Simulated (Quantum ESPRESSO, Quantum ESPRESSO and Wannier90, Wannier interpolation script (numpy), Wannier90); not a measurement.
**Strain and the Hall conductivities of NbRu**

How sensitive is the Hall response of NbRu to the lattice?

Program: Quantum ESPRESSO and Wannier90. Level of theory: PBE, plane waves, spinors with spin–orbit coupling; Wannier interpolation. Results are calculated unless marked as measured.

Report form: the programs' logs are mostly left out.

## 1. Set-up

It takes space group Pm-3m (No. 221, cubic). Conventional cell: a = 3.184 Å, b = 3.184 Å, c = 3.184 Å, α = 90.00°, β = 90.00°, γ = 90.00°. Nb has 8 Ru at 2.76 Å nearest. Nearest to Ru lie 8 Nb at 2.76 Å. Farther neighbours are not listed.

Coordinates:

```cif
data_structure
_symmetry_space_group_name_H-M 'P 1'
_symmetry_Int_Tables_number 1
_cell_length_a 3.1840
_cell_length_b 3.1840
_cell_length_c 3.1840
_cell_angle_alpha 90.000
_cell_angle_beta 90.000
_cell_angle_gamma 90.000
_cell_volume 32.28
loop_
_atom_site_label
_atom_site_type_symbol
_atom_site_fract_x
_atom_site_fract_y
_atom_site_fract_z
_atom_site_occupancy
Nb1 Nb 0.00000 0.00000 0.00000 1
Ru2 Ru 0.50000 0.50000 0.50000 1
```

The cell is taken from the Crystallography Open Database. 

## 2. SCF on spinors, Quantum ESPRESSO

Anomalous and spin Hall currents need spin–orbit coupling here, so the states are spinors from the start. The run fixes the density and the energy scale for the windows of the Wannier step. With the coupling on, the direction of the moments lowers the symmetry and decides which components may be finite.

Starting order: parallel moments, majority spin along (0.00, 0.00, 1.00).

File scf.in:

```
&control
  calculation = 'scf', prefix = 'w', outdir = './tmp', pseudo_dir = './pseudo'
/
&system
  ibrav = 0, nat = 2, ntyp = 2
  ecutwfc = 71
  occupations = 'smearing', smearing = 'fd', degauss = 0.003675
  nbnd = 55
  noncolin = .true., lspinorb = .true.
  starting_magnetization(1) = 0.115, angle1(1) = 0.0000, angle2(1) = 0.0000
  starting_magnetization(2) = 0.141, angle1(2) = 0.0000, angle2(2) = 0.0000
/
&electrons
  conv_thr = 1e-09, mixing_beta = 0.4, mixing_mode = 'plain', electron_maxstep = 100
/
CELL_PARAMETERS angstrom
 3.18400000 0.00000000 0.00000000
 0.00000000 3.18400000 0.00000000
 0.00000000 0.00000000 3.18400000
ATOMIC_SPECIES
 Nb 1.0 Nb.upf
 Ru 1.0 Ru.upf
ATOMIC_POSITIONS crystal
 Nb 0.00000000 0.00000000 0.00000000
 Ru 0.50000000 0.50000000 0.50000000
K_POINTS automatic
 7 7 7 0 0 0
```

On the command line:

```console
$ OMP_NUM_THREADS=1 mpirun -n 4 pw.x -nk 4 -in scf.in > scf.out
```

Wall time 2.4 min (4 MPI ranks of Intel Xeon at 2.50GHz (Skylake/Cascade Lake), shared host).

This step gave:

```yaml
fermi_energy: 20.70 eV
magnetization: 0, 0, 0 μB
absolute_magnetization: 0 μB
```

The moments are lost.

## 3. States on the Wannier mesh

This interface needs every point of a uniform mesh, without symmetry, and many empty states for the outer window.

File nscf.in:

```
&control
  calculation = 'nscf', prefix = 'w', outdir = './tmp', pseudo_dir = './pseudo', verbosity = 'low'
/
&system
  ibrav = 0, nat = 2, ntyp = 2
  ecutwfc = 71
  occupations = 'smearing', smearing = 'fd', degauss = 0.003675
  nbnd = 90
  noncolin = .true., lspinorb = .true.
  starting_magnetization(1) = 0.115, angle1(1) = 0.0000, angle2(1) = 0.0000
  starting_magnetization(2) = 0.141, angle1(2) = 0.0000, angle2(2) = 0.0000
  nosym = .true., noinv = .true.
/
&electrons
  conv_thr = 1e-09, mixing_beta = 0.4, mixing_mode = 'plain', electron_maxstep = 100, diago_full_acc = .true.
/
CELL_PARAMETERS angstrom
 3.18400000 0.00000000 0.00000000
 0.00000000 3.18400000 0.00000000
 0.00000000 0.00000000 3.18400000
ATOMIC_SPECIES
 Nb 1.0 Nb.upf
 Ru 1.0 Ru.upf
ATOMIC_POSITIONS crystal
 Nb 0.00000000 0.00000000 0.00000000
 Ru 0.50000000 0.50000000 0.50000000
K_POINTS crystal
64
 0.0000000000 0.0000000000 0.0000000000 0.01562500
 0.0000000000 0.0000000000 0.2500000000 0.01562500
 0.0000000000 0.0000000000 0.5000000000 0.01562500
 ... (the rest of the uniform mesh)
```

On the command line:

```console
$ OMP_NUM_THREADS=1 mpirun -n 4 pw.x -nk 4 -in nscf.in > nscf.out
```

Elapsed: 3.4 min, on 4 MPI ranks; 13 min of CPU time.

## 4. The interface to Wannier90

Overlaps between neighbouring points give spreads and the position operator; the spin matrices serve the spin current.

File pw2wan.in:

```
&inputpp
  outdir = './tmp', prefix = 'w', seedname = 'w'
  write_mmn = .true., write_amn = .true., write_spn = .true., spn_formatted = .true.
/
```

On the command line:

```console
$ OMP_NUM_THREADS=1 mpirun -n 4 pw2wannier90.x -in pw2wan.in > pw2wannier90.out
```

Wall time 42 s (4 MPI ranks).

## 5. Wannier90

Wannier90 first disentangles the subspace, then fixes the gauge.

File w.win:

```
num_wann = 36
num_bands = 74
exclude_bands = 1-16
dis_win_max = 60.45
dis_froz_max = 23.7
dis_num_iter = 200
dis_conv_tol = 1e-7
dis_mix_ratio = 0.8
num_iter = 200
conv_tol = 1e-6
conv_window = 4
num_print_cycles = 50
guiding_centres = true
spinors = true
spn_formatted = true
write_u_matrices = true
begin projections
f=0.000000,0.000000,0.000000:s;p;d
f=0.500000,0.500000,0.500000:s;p;d
end projections
begin unit_cell_cart
ang
 3.18400000 0.00000000 0.00000000
 0.00000000 3.18400000 0.00000000
 0.00000000 0.00000000 3.18400000
end unit_cell_cart
begin atoms_frac
Nb 0.00000000 0.00000000 0.00000000
Ru 0.50000000 0.50000000 0.50000000
end atoms_frac
mp_grid = 4 4 4
begin kpoints
 0.0000000000 0.0000000000 0.0000000000
 0.0000000000 0.0000000000 0.2500000000
 0.0000000000 0.0000000000 0.5000000000
 ... (the rest of the uniform mesh)
end kpoints
```

On the command line:

```console
$ OMP_NUM_THREADS=1 mpirun -n 4 wannier90.x w > wannier90.out
```

Numbers from this step:

```yaml
gauge_invariant_spread: 31.56 Å²
diagonal_spread: 0.002241 Å²
off_diagonal_spread: 6.039 Å²
total_spread: 37.60 Å²
```

## 6. Interpolation on dense meshes

Now the model is summed over the zone. Several meshes show the convergence; the finer ones use the symmetry of the state to skip equivalent points.

A script takes Wannier90's subspace and gauge as they are, with no iterations of its own, and reads the exact spin matrices. Pairs of states closer than 0.02 eV are damped in the spin and orbital sums (the key broadening serves the optics alone). Meshes are rounded to multiples of the Wannier mesh, and the results are averaged over the point group, which imposes its zeros and equalities. Vectors are given as (σ_yz, σ_zx, σ_xy). The axis is that of the majority spin, which the programs print as a positive magnetization (up less down electrons); the magnetic moment of electrons points against their spin, so papers that count along it give the other sign.

File berry.in:

```
seed = w
model = wannier90
reduce_mesh = true
fermi_energy = 20.69617
temperature = 200
threads = 4
electrons = 13
meshes = 24 24 24  52 52 52  80 80 80
outer_window = 12.99 60.45
frozen_window = 12.99 23.7
broadening = 0.1
```

On the command line:

```console
$ python berry.py berry.in
```

The job ended after 1.9 min (4 threads; peak memory 0.44 GiB; 7.3 min of CPU time).

The model could not be held against a path, so its sums are not taken as properties.

Numbers from this step:

| Property | Result |
| --- | --- |
| least singular value of the projections | 0.05742 |

## 7. SCF on spinors, Quantum ESPRESSO

The cell is changed (volume strain -0.060, counted from the unstrained cell), and the chain is run anew.

Starting order: parallel moments, majority spin along (0.00, 0.00, 1.00).

The cell differs from the one that the last finished run ended in (a 3.184 → 3.119 Å, b 3.184 → 3.119 Å, c 3.184 → 3.119 Å).

Edit scf.in of step 2 so:

```diff
@@ -16,5 +16,5 @@
 CELL_PARAMETERS angstrom
- 3.18400000 0.00000000 0.00000000
- 0.00000000 3.18400000 0.00000000
- 0.00000000 0.00000000 3.18400000
+ 3.11900217 0.00000000 0.00000000
+ 0.00000000 3.11900217 0.00000000
+ 0.00000000 0.00000000 3.11900217
 ATOMIC_SPECIES
```

On the command line:

```console
$ OMP_NUM_THREADS=1 mpirun -n 4 pw.x -nk 4 -in scf.in > scf.out
```

It took 88 s on 4 MPI ranks.

Numbers from this step:

```
Fermi energy           : 22.25 eV
magnetization          : 0, 0, 0 μB
absolute magnetization : 0 μB
```

The moments are lost.

## 8. Subspace and localisation

Wannier90 is run for this member, with up to 200 localisation steps.

File w.win:

```
num_wann = 36
num_bands = 74
exclude_bands = 1-16
dis_win_max = 64.79
dis_froz_max = 25.25
dis_num_iter = 200
dis_conv_tol = 1e-7
dis_mix_ratio = 0.8
num_iter = 200
conv_tol = 1e-6
conv_window = 4
num_print_cycles = 50
guiding_centres = true
spinors = true
spn_formatted = true
write_u_matrices = true
begin projections
f=0.000000,0.000000,0.000000:s;p;d
f=0.500000,0.500000,0.500000:s;p;d
end projections
begin unit_cell_cart
ang
 3.11900217 0.00000000 0.00000000
 0.00000000 3.11900217 0.00000000
 0.00000000 0.00000000 3.11900217
end unit_cell_cart
begin atoms_frac
Nb 0.00000000 0.00000000 0.00000000
Ru 0.50000000 0.50000000 0.50000000
end atoms_frac
mp_grid = 5 5 5
begin kpoints
 0.0000000000 0.0000000000 0.0000000000
 0.0000000000 0.0000000000 0.2000000000
 0.0000000000 0.0000000000 0.4000000000
 ... (the rest of the uniform mesh)
end kpoints
```

On the command line:

```console
$ OMP_NUM_THREADS=1 mpirun -n 4 wannier90.x w > wannier90.out
```

Wannier90's subspace iteration was stopped at its cap, which is common practice; the check of the interpolation is the first test of the model.

Numbers from this step:

```
gauge-invariant spread : 32.06 Å²
diagonal spread        : 0.002282 Å²
off-diagonal spread    : 5.623 Å²
total spread           : 37.69 Å²
```

Interpolated by postw90 (geninterp) along a path through the zone, the model misses the run's bands near the Fermi energy by 16 meV r.m.s. (81 meV at most).

## 9. Berry-phase sums

The same sums are made on Wannier90's model.

File berry.in:

```
seed = w
model = wannier90
reduce_mesh = true
fermi_energy = 22.25330
temperature = 200
threads = 4
electrons = 13
meshes = 25 25 25  55 55 55  80 80 80
outer_window = 14.29 64.79
frozen_window = 14.29 25.25
broadening = 0.1
```

On the command line:

```console
$ python berry.py berry.in
```

Run time: 2.3 min. Hardware: 4 threads; peak memory 0.59 GiB; 8 min of CPU time.

Counting electrons on the dense mesh moves the Fermi energy by +21 meV from the typed one; the mesh and smearing of the self-consistent run and the miss of the model all enter. All sums of the script use the moved value.

The model follows the run's bands within 1.5 eV of the Fermi energy to 16 meV r.m.s. and 81 meV at worst, inside the 50 and 400 meV that were set as limits.

On the meshes from coarse to fine the spin Hall component z:xy at 200 K reads 394, 419 and 574 (hbar/e) S/cm. The last step changes it by about 27 %, so the sum is not converged.

## 10. Summary of results

| Property | Result |
| --- | --- |
| comparison | none obtained |

What this shows: Fewer than two runs gave values that stand (unstrained: the model could not be checked on a path, volume strain -0.030: the model missed its limits, axial strain +0.040: the model could not be checked on a path and volume strain +0.060: the model could not be checked on a path), so the series gives no comparison. In doubt for volume strain -0.060: the spin Hall value (not converged in the mesh).

[Logs and program files are shortened in this print: banners, set-up blocks, solver, clock and traceback lines can be left out without a mark of their own.]

[Logs are printed without paths, hosts, clocks, repeated set-up lines and the standing remarks that a program may print on its own settings, such as how far it seeks lower states.]

[Hosts, paths, dates, database ids (printed as entryN), source tags and the programs' standing remarks are cut or masked in the printed files.]

[Where a cell is said to come from a database of computed structures, the database is the Materials Project.]

[Lattice constants of own cells that a recipe calls measured were typed without a cited source.]

[This study's Quantum ESPRESSO runs used version 7.5.]
